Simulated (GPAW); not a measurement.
# I (C2/m): the I K absorption edge, part 2 of 2

Aim: the near-edge shape at the I K edge of I (C2/m), and what the core hole does to it.

GPAW 26.7.0; X-ray absorption from dipole matrix elements to empty bands, plane-wave PAW LDA.

So far. Step 2 (Ground state of the crystal): The mesh shows no gap, so the system is treated as a metal and the core electron is put at the Fermi level (neutral cell). Step 3 (Spectrum without a core hole, I atom 1): Main maxima below 29 eV (height): 25.6 eV (1.22). A K edge sees empty p states on the absorber.

This is not the structure that I takes at ambient pressure and room temperature (space group No. 64); it is a model or a phase of other conditions.

### Step 5. Spectrum with XCH, I atom 1

The holes are 7.1 Å apart. In GPAW the data set carries the hole's charge, so charge=0 means a charged cell and charge=-1 a neutral one. The excited electron is kept in the cell, where it fills the lowest empty states and screens the hole. After the field has converged, empty bands are computed with the density fixed and the dipole matrix elements are summed.

Input file xas.py:

```python
import numpy as np
from ase import Atoms
from ase.parallel import parprint, paropen
from gpaw import GPAW, PW, FermiDirac, Mixer, MixerDif, setup_paths
from gpaw.test import gen
setup_paths.insert(0, '.')
gen('I', name='fch1s', xcname='LDA', corehole=(1, 0, 1), write_xml=True)
from gpaw.mpi import world
world.barrier()

atoms = Atoms('I7',
    cell=[[0.21406865, 0, 7.14329339],
     [0, -7.41324987, 0],
     [5.9941649, 3.70662494, 2.3810978]],
    scaled_positions=[[0.07142857, 0.14285714, 0.28571429],
     [0.35714286, 0.71428571, 0.42857143],
     [0.21428571, 0.42857143, 0.85714286],
     [0.64285714, 0.28571429, 0.57142857],
     [0.5, 0, 0],
     [0.92857143, 0.85714286, 0.71428571],
     [0.78571429, 0.57142857, 0.14285714]],
    pbc=True)
atoms.calc = calc = GPAW(legacy_gpaw=True, mode=PW(430), xc='LDA', setups={0: 'fch1s'},
    kpts={'size': (3, 3, 3), 'gamma': True}, occupations=FermiDirac(0.1),
    charge=-1, mixer=Mixer(0.1, 5, 50), maxiter=150,
    convergence={'density': 0.0001}, txt='scf.txt')
energy = atoms.get_potential_energy() + calc.get_reference_energy()
ef = calc.get_fermi_level()
out = dict(energy=energy, fermi=ef, forces=atoms.get_forces().tolist())
parprint(f'all-electron energy {energy:.4f} eV, Fermi level {ef:.4f} eV')
ev = np.array([[calc.get_eigenvalues(k, s) for k in range(len(calc.get_ibz_k_points()))] for s in range(calc.get_number_of_spins())])
out['homo'], out['lumo'], out['counts'] = ev[ev < ef].max(), ev[ev > ef].min(), sorted(set((ev < ef).sum((0, 2)).tolist()))
out['filled'] = (ev[:, 0] < ef).sum(1).tolist()

from ase.units import Ha
from gpaw.xas import dipole_matrix_elements
nb = int(calc.get_number_of_electrons() / 2) + 189
top, nb = nb, nb + 8 + nb // 12
nscf = calc.fixed_density(kpts={'size': (3, 3, 3), 'gamma': True}, nbands=nb,
    convergence={'bands': top, 'eigenstates': 1e-5}, maxiter=60, txt='nscf.txt')
cell = atoms.cell.array
ops = [cell.T @ U.T @ np.linalg.inv(cell.T) for U in nscf.wfs.kd.symmetry.op_scc]
E = np.arange(-6, 34, 0.1)
fwhm = np.interp(E, [4, 25], [10.6, 10.6])
Y, X, zero, highest = 0, 0, 1e9, 1e9
for spin in range(nscf.get_number_of_spins()):
    wfs = nscf.wfs
    A = dipole_matrix_elements(wfs.setups[0])
    eps = np.zeros((wfs.kd.nibzkpts, nb))
    d = np.zeros((3, A.shape[1], wfs.kd.nibzkpts, nb), complex)
    for kpt in wfs.kpt_u:
        if kpt.s == spin and 0 in kpt.P_ani:
            eps[kpt.k] = kpt.eps_n * Ha
            d[:, :, kpt.k] = (kpt.weight * wfs.nspins / 2) ** 0.5 * np.inner(A, kpt.P_ani[0])
    world.sum(eps)
    world.sum(d)
    T = np.einsum('amkn,bmkn->abkn', d, d.conj()).real
    T = sum(np.einsum('ai,ijkn,bj->abkn', R, T, R) for R in ops) / len(ops)
    empty = eps > ef
    zero, highest = min(zero, eps[empty].min()), min(highest, eps[:, top - 1].min())
    lines = [(eps, T, empty)] if spin == 0 else lines + [(eps, T, empty)]
for eps, T, empty in lines:
    f = np.einsum('aakn->akn', T).reshape(3, -1)
    x = eps.ravel() - zero
    w = np.interp(x, E, fwhm) / 2.35482
    g = np.exp(-0.5 * ((E[:, None] - x) / w) ** 2) / (w * (2 * np.pi) ** 0.5)
    Y = Y + (f * empty.ravel()) @ g.T
    X = X + (f * ~empty.ravel()) @ g.T
out.update(E=E.round(2).tolist(), xas=Y.tolist(), xes=X.tolist(), zero=zero, valid=highest - zero, nk=len(eps), nb=nb)
for i in range(0, len(E), 10):
    parprint(f'{E[i]:7.2f}', *(f'{v:10.3e}' for v in Y[:, i]))
import json
with paropen('out.json', 'w') as f:
    json.dump(out, f)
```

On the command line:

```bash
> OMP_NUM_THREADS=1 mpirun -n 4 gpaw python xas.py
```

Numbers of over 12 decimals in the logs are rounded to 6 here.

The log of the run:

```text
Input parameters:
  charge: -1
  convergence: {density: 0.0001}
  kpts: {gamma: True,
         size: (3, 3, 3)}
  maxiter: 150
  mixer: {backend: pulay,
          beta: 0.1,
          method: separate,
          nmaxold: 5,
          weight: 50}
  mode: {ecut: 430.0,
         name: pw}
  occupations: {fixmagmom: False,
                name: fermi-dirac,
                width: 0.1}
  setups: {0: fch1s}

Initialize ...

[... PAW data sets ...]

Reference energy: -1320441.154661  # eV

Spin-paired calculation

[... convergence settings ...]
Symmetries present (total): 1
  [... symmetry matrices ...]

27 k-points: 3 x 3 x 3 Monkhorst-Pack grid
14 k-points in the irreducible part of the Brillouin zone
       k-points in crystal coordinates                weights
   0:     0.00000000    0.00000000    0.00000000          1/27
   1:     0.00000000    0.00000000    0.33333333          2/27
   2:     0.00000000    0.33333333   -0.33333333          2/27
   3:     0.00000000    0.33333333    0.00000000          2/27
   4:     0.00000000    0.33333333    0.33333333          2/27
   5:     0.33333333   -0.33333333   -0.33333333          2/27
   6:     0.33333333   -0.33333333    0.00000000          2/27
   7:     0.33333333   -0.33333333    0.33333333          2/27
   8:     0.33333333    0.00000000   -0.33333333          2/27
   9:     0.33333333    0.00000000    0.00000000          2/27
          ...
  13:     0.33333333    0.33333333    0.33333333          2/27

Wave functions: Plane wave expansion
  Cutoff energy: 430.000 eV
  Number of coefficients (min, max): 6342, 6373
  Pulay-stress correction: 0.000000 eV/Ang^3 (de/decut=0.000000)
  Using FFTW library
  Wavefunction extrapolation:
    Improved wavefunction reuse through dual PAW basis

Occupation numbers: Fermi-Dirac:
  width: 0.1000  # eV

Eigensolver
   Davidson(niter=2)

Densities:
  Coarse grid: 35*36*36 grid
  Fine grid: 70*72*72 grid
  Total Charge: 0.000000

Density mixing:
  Method: separate
  Backend: pulay
  Linear mixing parameter: 0.1
  old densities: 5
  Width of damping distribution: 1.1
  Damping of long wavelength oscillations: 50

[... Hamiltonian set-up ...]
Number of atoms: 7
Number of atomic orbitals: 28
Number of bands in calculation: 28
Number of valence electrons: 50
Bands to converge: occupied

... initialized

Initializing position-dependent things.

Density initialized from atomic densities
Creating initial wave functions:
  28 bands from LCAO basis set

                  I
                  I

         I
          I           I

             I
             I

Atomic positions and initial magnetic moments

Positions:
   0 I      1.727909    0.000000    1.190549    ( 0.0000,  0.0000,  0.0000)
   1 I      2.645381   -3.706625    3.571647    ( 0.0000,  0.0000,  0.0000)
   2 I      5.183727    0.000000    3.571647    ( 0.0000,  0.0000,  0.0000)
   3 I      3.562853   -0.000000    5.952744    ( 0.0000,  0.0000,  0.0000)
   4 I      0.107034    0.000000    3.571647    ( 0.0000,  0.0000,  0.0000)
   5 I      4.480324   -3.706625    8.333842    ( 0.0000,  0.0000,  0.0000)
   6 I      1.024506   -3.706625    5.952745    ( 0.0000,  0.0000,  0.0000)

Unit cell:
           periodic     x           y           z      points  spacing
  1. axis:    yes    0.214069    0.000000    7.143293    35     0.1874
  2. axis:    yes    0.000000   -7.413250    0.000000    36     0.1745
  3. axis:    yes    5.994165    3.706625    2.381098    36     0.1644

  Lengths:   7.146500   7.413250   7.438999
  Angles:  119.885564  69.874603  90.000000

Effective grid spacing dv^(1/3) = 0.1905

iter:   1   -25.161674
iter:   2   -24.262495   -2.29  -1.06
iter:   3   -23.170316   -1.93  -1.15
iter:   4   -23.064900   -3.09  -1.44
iter:   5   -22.980429   -2.84  -1.62
iter:   6   -22.963640   -3.71  -1.94
iter:   7   -22.962991c  -4.68  -2.29
iter:   8   -22.961625c  -4.56  -2.43
iter:   9   -22.961339c  -5.06  -2.73
iter:  10   -22.961246c  -5.75  -3.15
iter:  11   -22.961250c  -6.37  -3.25
iter:  12   -22.961261c  -6.57  -3.34
iter:  13   -22.961268c  -7.20  -3.55
iter:  14   -22.961296c  -6.92  -3.65
iter:  15   -22.961290c  -7.84c -4.18c

Converged after 15 iterations.

Dipole moment: (-0.291044, 0.089423, -1.254624) |e|*Ang

Energy contributions relative to reference atoms: (reference = -1320441.154661)

Kinetic:        +39.575807
Potential:      -38.421184
External:        +0.000000
XC:             -23.931087
Entropy (-ST):   -0.222235
Local:           -0.073707
SIC:             +0.000000
--------------------------
Free energy:    -23.072407
Extrapolated:   -22.961290

Showing only first 2 kpts
 Kpt  Band  Eigenvalues  Occupancy
  0    23      1.79048    1.18970
  0    24      1.94687    0.47015
  0    25      2.61220    0.00079
  0    26      3.12622    0.00000

  1    23      1.35766    1.98219
  1    24      1.78911    1.19629
  1    25      2.06547    0.17164
[...]
Fermi level: 1.82889

No gap
No difference between direct/indirect transitions

Forces in eV/Ang:
  0 I    -0.00000    0.00000    0.00000
  1 I    -0.06856    0.00000    0.08611
  2 I    -0.10402    0.00000    0.29402
  3 I     0.70550   -0.00000   -0.96727
  4 I    -0.70550    0.00000    0.96727
  5 I     0.10402   -0.00000   -0.29402
  6 I     0.06856   -0.00000   -0.08611
Scalar-relativistic atomic LDA calculation for I (Iodine, Z=53)
Core hole in 1s state (1s occupation: 1.0)
750 radial gridpoints.
|------------------------------------------------|
|------------------------------------------------|
[... the atom generator's iteration count ...]

Energy contributions:
-------------------------
Kinetic:    +6122.337020
XC:          -158.436871
Potential: -11848.945590
-------------------------
Total:      -5885.045442

state      eigenvalue         ekin         rmax
-----------------------------------------------
1s^1.0 : -1235.479248  1558.881546        0.018
2s^2.0 :  -194.227676   332.768299        0.098
2p^6.0 :  -176.385834   315.932535        0.078
3s^2.0 :   -40.048578    97.717994        0.281
3p^6.0 :   -33.997316    91.257609        0.273
3d^10.0:   -24.456570    83.951423        0.226
4s^2.0 :    -7.509159    28.387027        0.665
4p^6.0 :    -5.547526    24.767986        0.694
4d^10.0:    -2.566635    18.548124        0.747
5s^2.0 :    -1.064829     5.303220        1.617
5p^5.0 :    -0.632163     3.671630        1.866
-----------------------------------------------
(units: Bohr and Hartree)

Generating PAW setup
Kinetic energy of the core from tauc = 6268.575214260006
Cutoffs:
rc(s)=2.200
rc(p)=2.200
rc(d)=2.200
rc(vbar)=1.980
rc(comp)=2.200
rc(nct)=2.200

Kinetic energy of the core states: 6093.372428
Charge: 1.0
Core electrons: 45.0
Valence electrons: 7.0
Pseudo-core charge: 1.386204
Shape function alpha=2.066
Pseudo-electron charge 9.516653
state    eigenvalue         norm
--------------------------------
5s(2) :    -1.064829     1.384043
*s    :    -0.064829
5p(5) :    -0.632163     1.072473
*p    :     0.367837
*d    :     0.000000
--------------------------------

Diagonalizing with gridspacing h=0.050

state   all-electron     PAW
-------------------------------
5s:      -1.064829    -1.065317
5p:      -0.632163    -0.632599
*d:                   -0.158254
*f:                   -0.020468
-------------------------------
all-electron energy -1320464.1160 eV, Fermi level 1.8289 eV
[...]
31.00  1.155e-08  1.096e-08  1.175e-08
  32.00  1.134e-08  1.087e-08  1.148e-08
  33.00  1.109e-08  1.078e-08  1.118e-08
```

It took 2.9 min on 4 MPI ranks of Arm Neoverse V2, shared host; peak memory 0.42 GiB.

The I K spectrum, I atom 1, excited-electron core hole (neutral cell) (energy from the lowest empty level; intensity scaled to a mean of 1 over the first 20 eV; polarised curves are means over the symmetry-equivalent atoms):

| E (eV) | isotropic | ε ∥ x | ε ∥ y | ε ∥ z |
| --- | --- | --- | --- | --- |
| -2.00 | 0.30 | 0.30 | 0.08 | 0.51 |
| -1.25 | 0.35 | 0.35 | 0.11 | 0.60 |
| -0.50 | 0.41 | 0.41 | 0.15 | 0.67 |
| 0.25 | 0.47 | 0.46 | 0.20 | 0.75 |
| 1.00 | 0.53 | 0.52 | 0.25 | 0.81 |
| 1.75 | 0.59 | 0.58 | 0.32 | 0.86 |
| 2.50 | 0.64 | 0.63 | 0.39 | 0.90 |
| 3.25 | 0.69 | 0.69 | 0.47 | 0.92 |
| 4.00 | 0.74 | 0.74 | 0.56 | 0.94 |
| 4.75 | 0.79 | 0.78 | 0.64 | 0.94 |
| 5.50 | 0.83 | 0.83 | 0.73 | 0.94 |
| 6.25 | 0.87 | 0.87 | 0.81 | 0.94 |
| 7.00 | 0.91 | 0.91 | 0.88 | 0.94 |
| 7.75 | 0.95 | 0.95 | 0.95 | 0.94 |
| 8.50 | 0.98 | 0.99 | 1.00 | 0.95 |
| 9.25 | 1.01 | 1.02 | 1.05 | 0.96 |
| 10.00 | 1.04 | 1.05 | 1.09 | 0.98 |
| 10.75 | 1.07 | 1.09 | 1.12 | 1.01 |
| 11.50 | 1.10 | 1.12 | 1.15 | 1.05 |
| 12.25 | 1.13 | 1.14 | 1.17 | 1.08 |
| 13.00 | 1.16 | 1.17 | 1.19 | 1.12 |
| 13.75 | 1.19 | 1.19 | 1.21 | 1.16 |
| 14.50 | 1.21 | 1.22 | 1.23 | 1.19 |
| 15.25 | 1.24 | 1.24 | 1.25 | 1.22 |
| 16.00 | 1.26 | 1.25 | 1.27 | 1.25 |
| 16.75 | 1.28 | 1.27 | 1.29 | 1.27 |
| 17.50 | 1.29 | 1.28 | 1.31 | 1.29 |
| 18.25 | 1.31 | 1.30 | 1.33 | 1.30 |
| 19.00 | 1.32 | 1.31 | 1.34 | 1.31 |
| 19.75 | 1.33 | 1.32 | 1.36 | 1.32 |
| 20.50 | 1.34 | 1.33 | 1.37 | 1.33 |
| 21.25 | 1.35 | 1.33 | 1.37 | 1.34 |
| 22.00 | 1.35 | 1.34 | 1.37 | 1.35 |
| 22.75 | 1.36 | 1.35 | 1.37 | 1.36 |
| 23.50 | 1.36 | 1.35 | 1.36 | 1.37 |
| 24.25 | 1.36 | 1.36 | 1.35 | 1.38 |
| 25.00 | 1.36 | 1.36 | 1.34 | 1.39 |
| 25.75 | 1.36 | 1.37 | 1.32 | 1.39 |
| 26.50 | 1.36 | 1.37 | 1.31 | 1.40 |
| 27.25 | 1.35 | 1.36 | 1.29 | 1.39 |
| 28.00 | 1.34 | 1.36 | 1.28 | 1.39 |
| 28.75 | 1.33 | 1.35 | 1.27 | 1.38 |
| 29.50 | 1.32 | 1.34 | 1.26 | 1.37 |
| 30.25 | 1.31 | 1.33 | 1.25 | 1.35 |
| 31.00 | 1.30 | 1.31 | 1.24 | 1.33 |
| 31.75 | 1.28 | 1.29 | 1.24 | 1.31 |

Main maxima below 29 eV (height): 24.4 eV (1.36). 

### Step 6. With and without the hole

Both curves are counted from their own zero, so only the shift of weight within the empty states shows.

| E (eV) | no hole | XCH |
| --- | --- | --- |
| -2.0 | 0.43 | 0.30 |
| -1.0 | 0.52 | 0.37 |
| 0.0 | 0.62 | 0.45 |
| 1.0 | 0.71 | 0.53 |
| 2.0 | 0.79 | 0.60 |
| 3.0 | 0.85 | 0.68 |
| 4.0 | 0.90 | 0.74 |
| 5.0 | 0.94 | 0.80 |
| 6.0 | 0.96 | 0.86 |
| 7.0 | 0.98 | 0.91 |
| 8.0 | 0.99 | 0.96 |
| 9.0 | 1.00 | 1.00 |
| 10.0 | 1.01 | 1.04 |
| 11.0 | 1.03 | 1.08 |
| 12.0 | 1.04 | 1.12 |
| 13.0 | 1.06 | 1.16 |
| 14.0 | 1.08 | 1.20 |
| 15.0 | 1.10 | 1.23 |
| 16.0 | 1.12 | 1.26 |
| 17.0 | 1.14 | 1.28 |
| 18.0 | 1.16 | 1.30 |
| 19.0 | 1.17 | 1.32 |
| 20.0 | 1.19 | 1.33 |
| 21.0 | 1.20 | 1.35 |
| 22.0 | 1.21 | 1.35 |
| 23.0 | 1.21 | 1.36 |
| 24.0 | 1.22 | 1.36 |
| 25.0 | 1.22 | 1.36 |
| 26.0 | 1.22 | 1.36 |
| 27.0 | 1.22 | 1.35 |
| 28.0 | 1.21 | 1.34 |
| 29.0 | 1.20 | 1.33 |
| 30.0 | 1.19 | 1.31 |
| 31.0 | 1.17 | 1.30 |
| 32.0 | 1.15 | 1.27 |

With each curve scaled to its own mean, the area from −2 to 6 eV with the hole is 4.8 against 6.0, and the centre of weight from −1 to 20 eV moves by +0.8 eV (first and strongest maxima below 20 eV: no clear maximum without the hole, no clear maximum with it): the near-edge weight falls against the higher-lying part.

### Step 7. Runs not followed above

These runs aren't followed: redraws of a spectrum that repeat one shown, runs with a planted fault or a state judged unsound, or a program's part that gave no sound spectrum.

| program | step | status | elapsed |
| --- | --- | --- | --- |
| GPAW | spectrum with XCH | converged | 2.9 min |

### Step 8. Summary of results

* absorber and edge: I K, atom 1 of the ground-state input (counted from 1)
* surroundings: 2 I at 2.88 Å (linear, site symmetry 2/m)
* highest intensity below 24 eV: 23.8 eV above the zero, height 1.36

The I K edge of atom 1, with 2 I at 2.88 Å (linear, site symmetry 2/m), has its main maxima at 24.4 eV (1.36) above the zero (Gaussian full width 10.6 eV). With each curve scaled to its own mean, the area from −2 to 6 eV with the hole is 4.8 against 6.0, and the centre of weight from −1 to 20 eV moves by +0.8 eV (first and strongest maxima below 20 eV: no clear maximum without the hole, no clear maximum with it): the near-edge weight falls against the higher-lying part. At the I K edge of atom 1 polarisation matters most near 0.8 eV, where the curves differ by 0.6 on this scale. 1 further run of this session is left out of this account as redundant. The script folds with a Gaussian, whereas the core hole's own line is a Lorentzian, so the onset is too steep and the first peak too high. The primitive cell holds an odd number of electrons, so a spin-paired run has to come out metallic; that is right for a metal, but some such compounds are magnetic or distorted insulators. Lifetime broadening is put in by hand, and intensities beyond about 20 eV depend on it and on the partial waves. The structure is a computed Materials Project entry and may be a hypothetical form.

[Banner, clock and machine lines of the logs are left out without a mark of their own.]

[Logs are printed without paths, hosts, clocks, repeated set-up lines and the standing remarks that a program may print on its own settings, such as how far it seeks lower states.]

[Hosts, paths, dates, database ids (printed as entryN), source tags and the programs' standing remarks are cut or masked in the printed files.]

[Lists of maxima count a maximum above −3 eV only where it reaches 4 % of the highest in the window and stands out from its surroundings by 2 % of it (1.5 % where it reaches 55 %); shoulders and weaker maxima are passed over, and of the rest the first, up to two pre-edge ones and the few strongest are named.]
